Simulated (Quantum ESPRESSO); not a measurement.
# Collinear magnetic orders of Mn3ZnC with Quantum ESPRESSO, part 2 of 2

A self-consistent run ends on one state, which hangs on the start. Several orders of Mn3ZnC are started in Quantum ESPRESSO and their energies compared.

Quantum ESPRESSO 7.5; PBE; plane waves with GBRV 1.5 PBE potentials, no spin-orbit coupling.

So far, absolute magnetization (μB): step 2 (run 1 (ferro +++)) 7.84.

### 4. Run 3 (antiferro q=(0,1/2,1/2) +−+−+−)

The cell is doubled to 10 atoms to hold this order.

Contents of pw.in:

```
&CONTROL
  calculation = 'scf'
  prefix = 'pwscf'
  outdir = './tmp'
  pseudo_dir = './pseudo'
  disk_io = 'nowf'
/
&SYSTEM
  ibrav = 0
  celldm(1) = 8
  nat = 10
  ntyp = 4
  ecutwfc = 40
  ecutrho = 280
  nbnd = 85
  occupations = 'smearing'
  smearing = 'fd'
  degauss = 0.00367493
  nspin = 2
  starting_magnetization(1) = 0.2333
  starting_magnetization(2) = -0.2333
  starting_magnetization(3) = 0
  starting_magnetization(4) = 0
/
&ELECTRONS
  conv_thr = 2d-08
  electron_maxstep = 150
  mixing_beta = 0.3
/
ATOMIC_SPECIES
Mn1    54.9380 mn_pbe_v1.5.uspp.F.UPF
Mn2    54.9380 mn_pbe_v1.5.uspp.F.UPF
Zn     65.3800 zn_pbe_v1.uspp.F.UPF
C      12.0110 c_pbe_v1.2.uspp.F.UPF
CELL_PARAMETERS alat
   0.9154629394817    0.0000000000000    0.0000000000000
   0.0000000000000    1.8309258789634    0.0000000000000
   0.0000000000000    0.9154629394817    0.9154629394817
ATOMIC_POSITIONS crystal
Mn1     0.0000000000    0.0000000000    0.5000000000
Mn2     0.0000000000    0.5000000000    0.5000000000
Mn1     0.5000000000    0.2500000000    0.0000000000
Mn2     0.5000000000    0.7500000000    0.0000000000
Mn1     0.5000000000    0.7500000000    0.5000000000
Mn2     0.5000000000    0.2500000000    0.5000000000
Zn      0.0000000000    0.0000000000    0.0000000000
Zn      0.0000000000    0.5000000000    0.0000000000
C       0.5000000000    0.0000000000    0.5000000000
C       0.5000000000    0.5000000000    0.5000000000
K_POINTS automatic
8 4 8 0 0 0
```

On the command line:

```
$ OMP_NUM_THREADS=1 mpirun -n 4 pw.x -nk 4 -in pw.in > pw.out
```

Output:

```text
     [... lines left out ...]
Program PWSCF v.7.5 starts
     [... lines left out ...]
     number of atoms/cell      =           10
     [... lines left out ...]
     number of electrons       =       138.00
     number of Kohn-Sham states=           85
     kinetic-energy cutoff     =      40.0000  Ry
     charge density cutoff     =     280.0000  Ry
     scf convergence threshold =      2.0E-08
     [... lines left out ...]
      4 Sym. Ops. (no inversion) found
     [... lines left out ...]
     number of k points=    65  Fermi-Dirac smearing, width (Ry)=  0.0037
     [... lines left out ...]
     iteration # 24     ecut=    40.00 Ry     beta= 0.30
     [... lines left out ...]
     Magnetic moment per site  (integrated on atomic sphere of radius R)
     atom   1 (R=0.189)  charge= 11.9775  magn=  2.2887
     atom   2 (R=0.189)  charge= 11.9775  magn= -2.2887
     atom   3 (R=0.189)  charge= 11.9689  magn=  1.8328
     atom   4 (R=0.189)  charge= 11.9689  magn= -1.8327
     atom   5 (R=0.189)  charge= 11.9689  magn=  1.8327
     atom   6 (R=0.189)  charge= 11.9689  magn= -1.8327
     atom   7 (R=0.267)  charge= 18.9108  magn=  0.0011
     atom   8 (R=0.267)  charge= 18.9108  magn= -0.0011
     atom   9 (R=0.189)  charge=  3.0788  magn= -0.0380
     atom  10 (R=0.189)  charge=  3.0788  magn=  0.0380
     [... lines left out ...]
     the Fermi energy is    15.7242 ev
!    total energy              =   -2213.34191592 Ry
     estimated scf accuracy    <       0.00000001 Ry
     smearing contrib. (-TS)   =      -0.00494715 Ry
     [... lines left out ...]
     total magnetization       =     0.00 Bohr mag/cell
     absolute magnetization    =    14.48 Bohr mag/cell
     convergence has been achieved in  24 iterations
```

Elapsed: 20 min, on 4 MPI ranks of Intel Xeon at 2.50GHz (Skylake/Cascade Lake), shared host; peak memory 1.2 GiB; 77 min of CPU time.

Spin moment in the atom's sphere by atom:

```
atom  spin moment in the atom's sphere (μB)
 Mn1                                   2.29
 Mn2                                  -2.29
 Mn3                                   1.83
 Mn4                                  -1.83
 Mn5                                   1.83
 Mn6                                  -1.83
 Zn7                                   0.00
 Zn8                                   0.00
  C9                                  -0.04
 C10                                   0.04
```

Read from the output:

* smearing term TS: 0.06731 eV
* magnetization: 0 μB
* absolute magnetization: 14.48 μB
* final state: antiferromagnetic

### 5. Start 4: antiferro q=(0,0,1/2) +−+−−+

This order needs a doubled cell of 10 atoms.

Contents of pw.in:

```
&CONTROL
  calculation = 'scf'
  prefix = 'pwscf'
  outdir = './tmp'
  pseudo_dir = './pseudo'
  disk_io = 'nowf'
/
&SYSTEM
  ibrav = 0
  celldm(1) = 8
  nat = 10
  ntyp = 4
  ecutwfc = 40
  ecutrho = 280
  nbnd = 85
  occupations = 'smearing'
  smearing = 'fd'
  degauss = 0.00367493
  nspin = 2
  starting_magnetization(1) = 0.2333
  starting_magnetization(2) = -0.2333
  starting_magnetization(3) = 0
  starting_magnetization(4) = 0
/
&ELECTRONS
  conv_thr = 2d-08
  electron_maxstep = 150
  mixing_beta = 0.3
/
ATOMIC_SPECIES
Mn1    54.9380 mn_pbe_v1.5.uspp.F.UPF
Mn2    54.9380 mn_pbe_v1.5.uspp.F.UPF
Zn     65.3800 zn_pbe_v1.uspp.F.UPF
C      12.0110 c_pbe_v1.2.uspp.F.UPF
CELL_PARAMETERS alat
   0.9154629394817    0.0000000000000    0.0000000000000
   0.0000000000000    0.9154629394817    0.0000000000000
   0.0000000000000    0.0000000000000    1.8309258789634
ATOMIC_POSITIONS crystal
Mn1     0.0000000000    0.5000000000    0.2500000000
Mn2     0.0000000000    0.5000000000    0.7500000000
Mn1     0.5000000000    0.5000000000    0.0000000000
Mn2     0.5000000000    0.5000000000    0.5000000000
Mn2     0.5000000000    0.0000000000    0.2500000000
Mn1     0.5000000000    0.0000000000    0.7500000000
Zn      0.0000000000    0.0000000000    0.0000000000
Zn      0.0000000000    0.0000000000    0.5000000000
C       0.5000000000    0.5000000000    0.2500000000
C       0.5000000000    0.5000000000    0.7500000000
K_POINTS automatic
8 8 4 0 0 0
```

Output:

```text
     [... lines left out ...]
Program PWSCF v.7.5 starts
     [... lines left out ...]
     number of atoms/cell      =           10
     [... lines left out ...]
     number of electrons       =       138.00
     number of Kohn-Sham states=           85
     kinetic-energy cutoff     =      40.0000  Ry
     charge density cutoff     =     280.0000  Ry
     scf convergence threshold =      2.0E-08
     [... lines left out ...]
      8 Sym. Ops. (no inversion) found
     [... lines left out ...]
     number of k points=    45  Fermi-Dirac smearing, width (Ry)=  0.0037
     [... lines left out ...]
     iteration # 25     ecut=    40.00 Ry     beta= 0.30
     [... lines left out ...]
     Magnetic moment per site  (integrated on atomic sphere of radius R)
     atom   1 (R=0.189)  charge= 11.9691  magn=  2.1394
     atom   2 (R=0.189)  charge= 11.9691  magn= -2.1394
     atom   3 (R=0.189)  charge= 11.9738  magn=  1.6969
     atom   4 (R=0.189)  charge= 11.9738  magn= -1.6969
     atom   5 (R=0.189)  charge= 11.9691  magn= -2.1394
     atom   6 (R=0.189)  charge= 11.9691  magn=  2.1394
     atom   7 (R=0.267)  charge= 18.9087  magn= -0.0256
     atom   8 (R=0.267)  charge= 18.9087  magn=  0.0256
     atom   9 (R=0.189)  charge=  3.0788  magn=  0.0000
     atom  10 (R=0.189)  charge=  3.0788  magn=  0.0000
     [... lines left out ...]
     the Fermi energy is    15.7519 ev
!    total energy              =   -2213.34199254 Ry
     estimated scf accuracy    <       0.00000002 Ry
     smearing contrib. (-TS)   =      -0.00475241 Ry
     [... lines left out ...]
     total magnetization       =    -0.00 Bohr mag/cell
     absolute magnetization    =    14.61 Bohr mag/cell
     convergence has been achieved in  25 iterations
```

It took 12 min on 4 MPI ranks; peak memory 1 GiB.

This step gave:

| Property | Result |
| --- | --- |
| smearing term TS | 0.06466 eV |
| magnetization | 0 μB |
| absolute magnetization | 14.61 μB |
| final state | antiferromagnetic |
| largest moment | 2.139 μB |

### 6. Run 5 (ferri ++−)

Contents of pw.in:

```
&CONTROL
  calculation = 'scf'
  prefix = 'pwscf'
  outdir = './tmp'
  pseudo_dir = './pseudo'
  disk_io = 'nowf'
/
&SYSTEM
  ibrav = 0
  celldm(1) = 8
  nat = 5
  ntyp = 4
  ecutwfc = 40
  ecutrho = 280
  nbnd = 47
  occupations = 'smearing'
  smearing = 'fd'
  degauss = 0.00367493
  nspin = 2
  starting_magnetization(1) = 0.2333
  starting_magnetization(2) = -0.2333
  starting_magnetization(3) = 0
  starting_magnetization(4) = 0
/
&ELECTRONS
  conv_thr = 1d-08
  electron_maxstep = 150
  mixing_beta = 0.3
/
ATOMIC_SPECIES
Mn1    54.9380 mn_pbe_v1.5.uspp.F.UPF
Mn2    54.9380 mn_pbe_v1.5.uspp.F.UPF
Zn     65.3800 zn_pbe_v1.uspp.F.UPF
C      12.0110 c_pbe_v1.2.uspp.F.UPF
CELL_PARAMETERS alat
   0.9154629394817    0.0000000000000    0.0000000000000
   0.0000000000000    0.9154629394817    0.0000000000000
   0.0000000000000    0.0000000000000    0.9154629394817
ATOMIC_POSITIONS crystal
Mn1     0.0000000000    0.5000000000    0.5000000000
Mn1     0.5000000000    0.5000000000    0.0000000000
Mn2     0.5000000000    0.0000000000    0.5000000000
Zn      0.0000000000    0.0000000000    0.0000000000
C       0.5000000000    0.5000000000    0.5000000000
K_POINTS automatic
8 8 8 0 0 0
```

Output:

```text
     [... lines left out ...]
Program PWSCF v.7.5 starts
     [... lines left out ...]
     number of atoms/cell      =            5
     [... lines left out ...]
     number of electrons       =        69.00
     number of Kohn-Sham states=           47
     kinetic-energy cutoff     =      40.0000  Ry
     charge density cutoff     =     280.0000  Ry
     scf convergence threshold =      1.0E-08
     [... lines left out ...]
     16 Sym. Ops., with inversion, found
     [... lines left out ...]
     number of k points=    75  Fermi-Dirac smearing, width (Ry)=  0.0037
     [... lines left out ...]
     iteration # 25     ecut=    40.00 Ry     beta= 0.30
     [... lines left out ...]
     Magnetic moment per site  (integrated on atomic sphere of radius R)
     atom   1 (R=0.189)  charge= 11.9657  magn=  1.5365
     atom   2 (R=0.189)  charge= 11.9657  magn=  1.5365
     atom   3 (R=0.189)  charge= 11.9652  magn= -2.2571
     atom   4 (R=0.267)  charge= 18.9103  magn= -0.0221
     atom   5 (R=0.189)  charge=  3.0745  magn= -0.0295
     [... lines left out ...]
     the Fermi energy is    15.7019 ev
!    total energy              =   -1106.66399123 Ry
     estimated scf accuracy    <          1.2E-09 Ry
     smearing contrib. (-TS)   =      -0.00306295 Ry
     [... lines left out ...]
     total magnetization       =     0.85 Bohr mag/cell
     absolute magnetization    =     6.55 Bohr mag/cell
     convergence has been achieved in  25 iterations
```

Elapsed: 4.4 min, on 4 MPI ranks; peak memory 0.58 GiB; 17 min of CPU time.

Numbers from this step:

* smearing term TS: 0.04167 eV
* magnetization: 0.849 μB
* absolute magnetization: 6.548 μB
* final state: ferrimagnetic
* largest moment: 2.257 μB

### 7. Run 6 (antiferro q=(1/2,1/2,1/2) +−+−+−)

The cell is doubled to 10 atoms to hold this order.

Contents of pw.in:

```
&CONTROL
  calculation = 'scf'
  prefix = 'pwscf'
  outdir = './tmp'
  pseudo_dir = './pseudo'
  disk_io = 'nowf'
/
&SYSTEM
  ibrav = 0
  celldm(1) = 8
  nat = 10
  ntyp = 4
  ecutwfc = 40
  ecutrho = 280
  nbnd = 85
  occupations = 'smearing'
  smearing = 'fd'
  degauss = 0.00367493
  nspin = 2
  starting_magnetization(1) = 0.2333
  starting_magnetization(2) = -0.2333
  starting_magnetization(3) = 0
  starting_magnetization(4) = 0
/
&ELECTRONS
  conv_thr = 2d-08
  electron_maxstep = 150
  mixing_beta = 0.3
/
ATOMIC_SPECIES
Mn1    54.9380 mn_pbe_v1.5.uspp.F.UPF
Mn2    54.9380 mn_pbe_v1.5.uspp.F.UPF
Zn     65.3800 zn_pbe_v1.uspp.F.UPF
C      12.0110 c_pbe_v1.2.uspp.F.UPF
CELL_PARAMETERS alat
   1.8309258789634    0.0000000000000    0.0000000000000
   0.9154629394817    0.9154629394817    0.0000000000000
   0.9154629394817    0.0000000000000    0.9154629394817
ATOMIC_POSITIONS crystal
Mn1     0.5000000000    0.5000000000    0.5000000000
Mn2     0.0000000000    0.5000000000    0.5000000000
Mn1     0.0000000000    0.5000000000    0.0000000000
Mn2     0.5000000000    0.5000000000    0.0000000000
Mn1     0.0000000000    0.0000000000    0.5000000000
Mn2     0.5000000000    0.0000000000    0.5000000000
Zn      0.0000000000    0.0000000000    0.0000000000
Zn      0.5000000000    0.0000000000    0.0000000000
C       0.7500000000    0.5000000000    0.5000000000
C       0.2500000000    0.5000000000    0.5000000000
K_POINTS automatic
4 8 8 0 0 0
```

Output:

```text
     [... lines left out ...]
Program PWSCF v.7.5 starts
     [... lines left out ...]
     number of atoms/cell      =           10
     [... lines left out ...]
     number of electrons       =       138.00
     number of Kohn-Sham states=           85
     kinetic-energy cutoff     =      40.0000  Ry
     charge density cutoff     =     280.0000  Ry
     scf convergence threshold =      2.0E-08
     [... lines left out ...]
     12 Sym. Ops., with inversion, found
     [... lines left out ...]
     number of k points=    35  Fermi-Dirac smearing, width (Ry)=  0.0037
     [... lines left out ...]
     iteration # 21     ecut=    40.00 Ry     beta= 0.30
     [... lines left out ...]
     Magnetic moment per site  (integrated on atomic sphere of radius R)
     atom   1 (R=0.189)  charge= 11.9669  magn=  1.7359
     atom   2 (R=0.189)  charge= 11.9669  magn= -1.7396
     atom   3 (R=0.189)  charge= 11.9669  magn=  1.7359
     atom   4 (R=0.189)  charge= 11.9669  magn= -1.7396
     atom   5 (R=0.189)  charge= 11.9669  magn=  1.7359
     atom   6 (R=0.189)  charge= 11.9669  magn= -1.7396
     atom   7 (R=0.267)  charge= 18.9083  magn= -0.0030
     atom   8 (R=0.267)  charge= 18.9083  magn=  0.0030
     atom   9 (R=0.189)  charge=  3.0733  magn=  0.0001
     atom  10 (R=0.189)  charge=  3.0733  magn=  0.0001
     [... lines left out ...]
     the Fermi energy is    15.7127 ev
!    total energy              =   -2213.33310695 Ry
     estimated scf accuracy    <          5.4E-09 Ry
     smearing contrib. (-TS)   =      -0.00712961 Ry
     [... lines left out ...]
     total magnetization       =    -0.01 Bohr mag/cell
     absolute magnetization    =    12.60 Bohr mag/cell
     convergence has been achieved in  21 iterations
```

It took 14 min on 4 MPI ranks; peak memory 0.98 GiB; 54 min of CPU time.

Read from the output:

| Quantity | Value |
| --- | --- |
| smearing term TS | 0.09700 eV |
| magnetization | -0.013 μB |
| absolute magnetization | 12.60 μB |
| final state | antiferromagnetic |
| largest moment | 1.740 μB |

### 8. Run 7 (no spin polarisation)

Contents of pw.in:

```
&CONTROL
  calculation = 'scf'
  prefix = 'pwscf'
  outdir = './tmp'
  pseudo_dir = './pseudo'
  disk_io = 'nowf'
/
&SYSTEM
  ibrav = 0
  celldm(1) = 8
  nat = 5
  ntyp = 3
  ecutwfc = 40
  ecutrho = 280
  nbnd = 45
  occupations = 'smearing'
  smearing = 'fd'
  degauss = 0.00367493
/
&ELECTRONS
  conv_thr = 1d-08
  electron_maxstep = 150
  mixing_beta = 0.3
/
ATOMIC_SPECIES
Mn     54.9380 mn_pbe_v1.5.uspp.F.UPF
Zn     65.3800 zn_pbe_v1.uspp.F.UPF
C      12.0110 c_pbe_v1.2.uspp.F.UPF
CELL_PARAMETERS alat
   0.9154629394817    0.0000000000000    0.0000000000000
   0.0000000000000    0.9154629394817    0.0000000000000
   0.0000000000000    0.0000000000000    0.9154629394817
ATOMIC_POSITIONS crystal
Mn      0.0000000000    0.5000000000    0.5000000000
Mn      0.5000000000    0.5000000000    0.0000000000
Mn      0.5000000000    0.0000000000    0.5000000000
Zn      0.0000000000    0.0000000000    0.0000000000
C       0.5000000000    0.5000000000    0.5000000000
K_POINTS automatic
8 8 8 0 0 0
```

Output:

```text
     [... lines left out ...]
Program PWSCF v.7.5 starts
     [... lines left out ...]
     number of atoms/cell      =            5
     [... lines left out ...]
     number of electrons       =        69.00
     number of Kohn-Sham states=           45
     kinetic-energy cutoff     =      40.0000  Ry
     charge density cutoff     =     280.0000  Ry
     scf convergence threshold =      1.0E-08
     [... lines left out ...]
     48 Sym. Ops., with inversion, found
     [... lines left out ...]
     number of k points=    35  Fermi-Dirac smearing, width (Ry)=  0.0037
     [... lines left out ...]
     iteration # 14     ecut=    40.00 Ry     beta= 0.30
     [... lines left out ...]
     the Fermi energy is    15.4415 ev
!    total energy              =   -1106.61203863 Ry
     estimated scf accuracy    <          2.0E-09 Ry
     smearing contrib. (-TS)   =      -0.00569793 Ry
     [... lines left out ...]
     convergence has been achieved in  14 iterations
```

The job ended after 35 s (4 MPI ranks; peak memory 0.4 GiB; 2.3 min of CPU time).

Numbers from this step:

```
smearing term TS : 0.07752 eV
final state      : non-magnetic (no spin polarisation)
```

### 9. A faulty input

As a test, an input with a fault in it is run.

Contents of pw.in:

```
&CONTROL
  calculation = 'scf'
  prefix = 'pwscf'
  outdir = './tmp'
  pseudo_dir = './pseudo'
  disk_io = 'nowf'
/
&SYSTEM
  ibrav = 0
  nat = 5
  ntyp = 3
  ecutwfc = 40
  ecutrho = 280
  nbnd = 50
  occupations = 'smearing'
  smearing = 'fd'
  degauss = 0.00367493
  nspin = 2
  starting_magnetization(1) = 0.2333
  starting_magnetization(2) = 0
  starting_magnetization(3) = 0
/
&ELECTRONS
  conv_thr = 1d-08
  electron_maxstep = 2
  mixing_beta = 0.3
/
ATOMIC_SPECIES
Mn     54.9380 mn_pbe_v1.5.uspp.F.UPF
Zn     65.3800 zn_pbe_v1.uspp.F.UPF
C      12.0110 c_pbe_v1.2.uspp.F.UPF
CELL_PARAMETERS angstrom
   3.8755370000    0.0000000000    0.0000000000
   0.0000000000    3.8755370000    0.0000000000
   0.0000000000    0.0000000000    3.8755370000
ATOMIC_POSITIONS crystal
Mn      0.0000000000    0.5000000000    0.5000000000
Mn      0.5000000000    0.5000000000    0.0000000000
Mn      0.5000000000    0.0000000000    0.5000000000
Zn      0.0000000000    0.0000000000    0.0000000000
C       0.5000000000    0.5000000000    0.5000000000
K_POINTS automatic
8 8 8 0 0 0
```

Output:

```text
     [... lines left out ...]
Program PWSCF v.7.5 starts
     [... lines left out ...]
     number of atoms/cell      =            5
     [... lines left out ...]
     number of electrons       =        69.00
     number of Kohn-Sham states=           50
     kinetic-energy cutoff     =      40.0000  Ry
     charge density cutoff     =     280.0000  Ry
     scf convergence threshold =      1.0E-08
     [... lines left out ...]
     48 Sym. Ops., with inversion, found
     [... lines left out ...]
     number of k points=    35  Fermi-Dirac smearing, width (Ry)=  0.0037
     [... lines left out ...]
     iteration #  2     ecut=    40.00 Ry     beta= 0.30
     [... lines left out ...]
     estimated scf accuracy    <      13.42922080 Ry
     total magnetization       =     6.00 Bohr mag/cell
     absolute magnetization    =     6.41 Bohr mag/cell
     [... lines left out ...]
     convergence NOT achieved after   2 iterations: stopping
[key lines of the parts left out:]
total energy              =   -1106.23497324 Ry
```

Run time: 16 s. Hardware: 4 MPI ranks; peak memory 0.47 GiB.

No converged result was reached; the numbers in the log don't describe the system.

The fault put into the input: too few SCF iterations.

### 10. The states side by side

An order is kept where moments of 0.15 μB or more survive with the typed signs; meshes match where a doubled cell samples the same k points as the first cell.

Ferrimagnetic means that a moment over 0.15 μB on a transition or rare-earth metal, induced ones included, opposes the net moment. Orders:

```
                           start        final state  typed order kept  energy over the lowest (meV a seeded atom)  largest site moment (μB)  net moment (μB a cell of the first run)  mesh matched  CPU time (s)
                       ferro +++      ferromagnetic               yes                                           0                     2.124                                    7.012           yes         337.2
    antiferro q=(0,0,1/2) +-+-+-  antiferromagnetic               yes                                       56.52                     1.937                                  6.36e-4           yes          3941
  antiferro q=(0,1/2,1/2) +-+-+-  antiferromagnetic               yes                                       46.44                     2.289                                        0           yes          4592
    antiferro q=(0,0,1/2) +-+--+  antiferromagnetic               yes                                       46.27                     2.139                                        0           yes          2857
                       ferri ++-      ferrimagnetic               yes                                       78.04                     2.257                                   0.8492           yes          1014
antiferro q=(1/2,1/2,1/2) +-+-+-  antiferromagnetic               yes                                       66.42                      1.74                                 0.006279           yes          3241
            no spin polarisation       non-magnetic                 -                                       313.7                         0                                        0           yes         136.6
```

### 11. Summary of results

```
lowest state found      : ferromagnetic (from ferro +++)
largest site moment     : 2.12 μB
next state with moments : antiferromagnetic, 46.3 meV a seeded atom higher
state without moments   : 314 meV a seeded atom higher
```

**Reading.** This is the lowest of 7 collinear or spinless starts, no proof of the ground state.

[Logs and program files are shortened in this print: banners, set-up blocks, solver, clock and traceback lines can be left out without a mark of their own.]

[Logs are printed without paths, hosts, clocks, repeated set-up lines and the standing remarks that a program may print on its own settings, such as how far it seeks lower states.]

[Hosts, paths, dates, database ids (printed as entryN), source tags and the programs' standing remarks are cut or masked in the printed files.]

[Where a cell is said to come from a database of computed structures, the database is the Materials Project.]
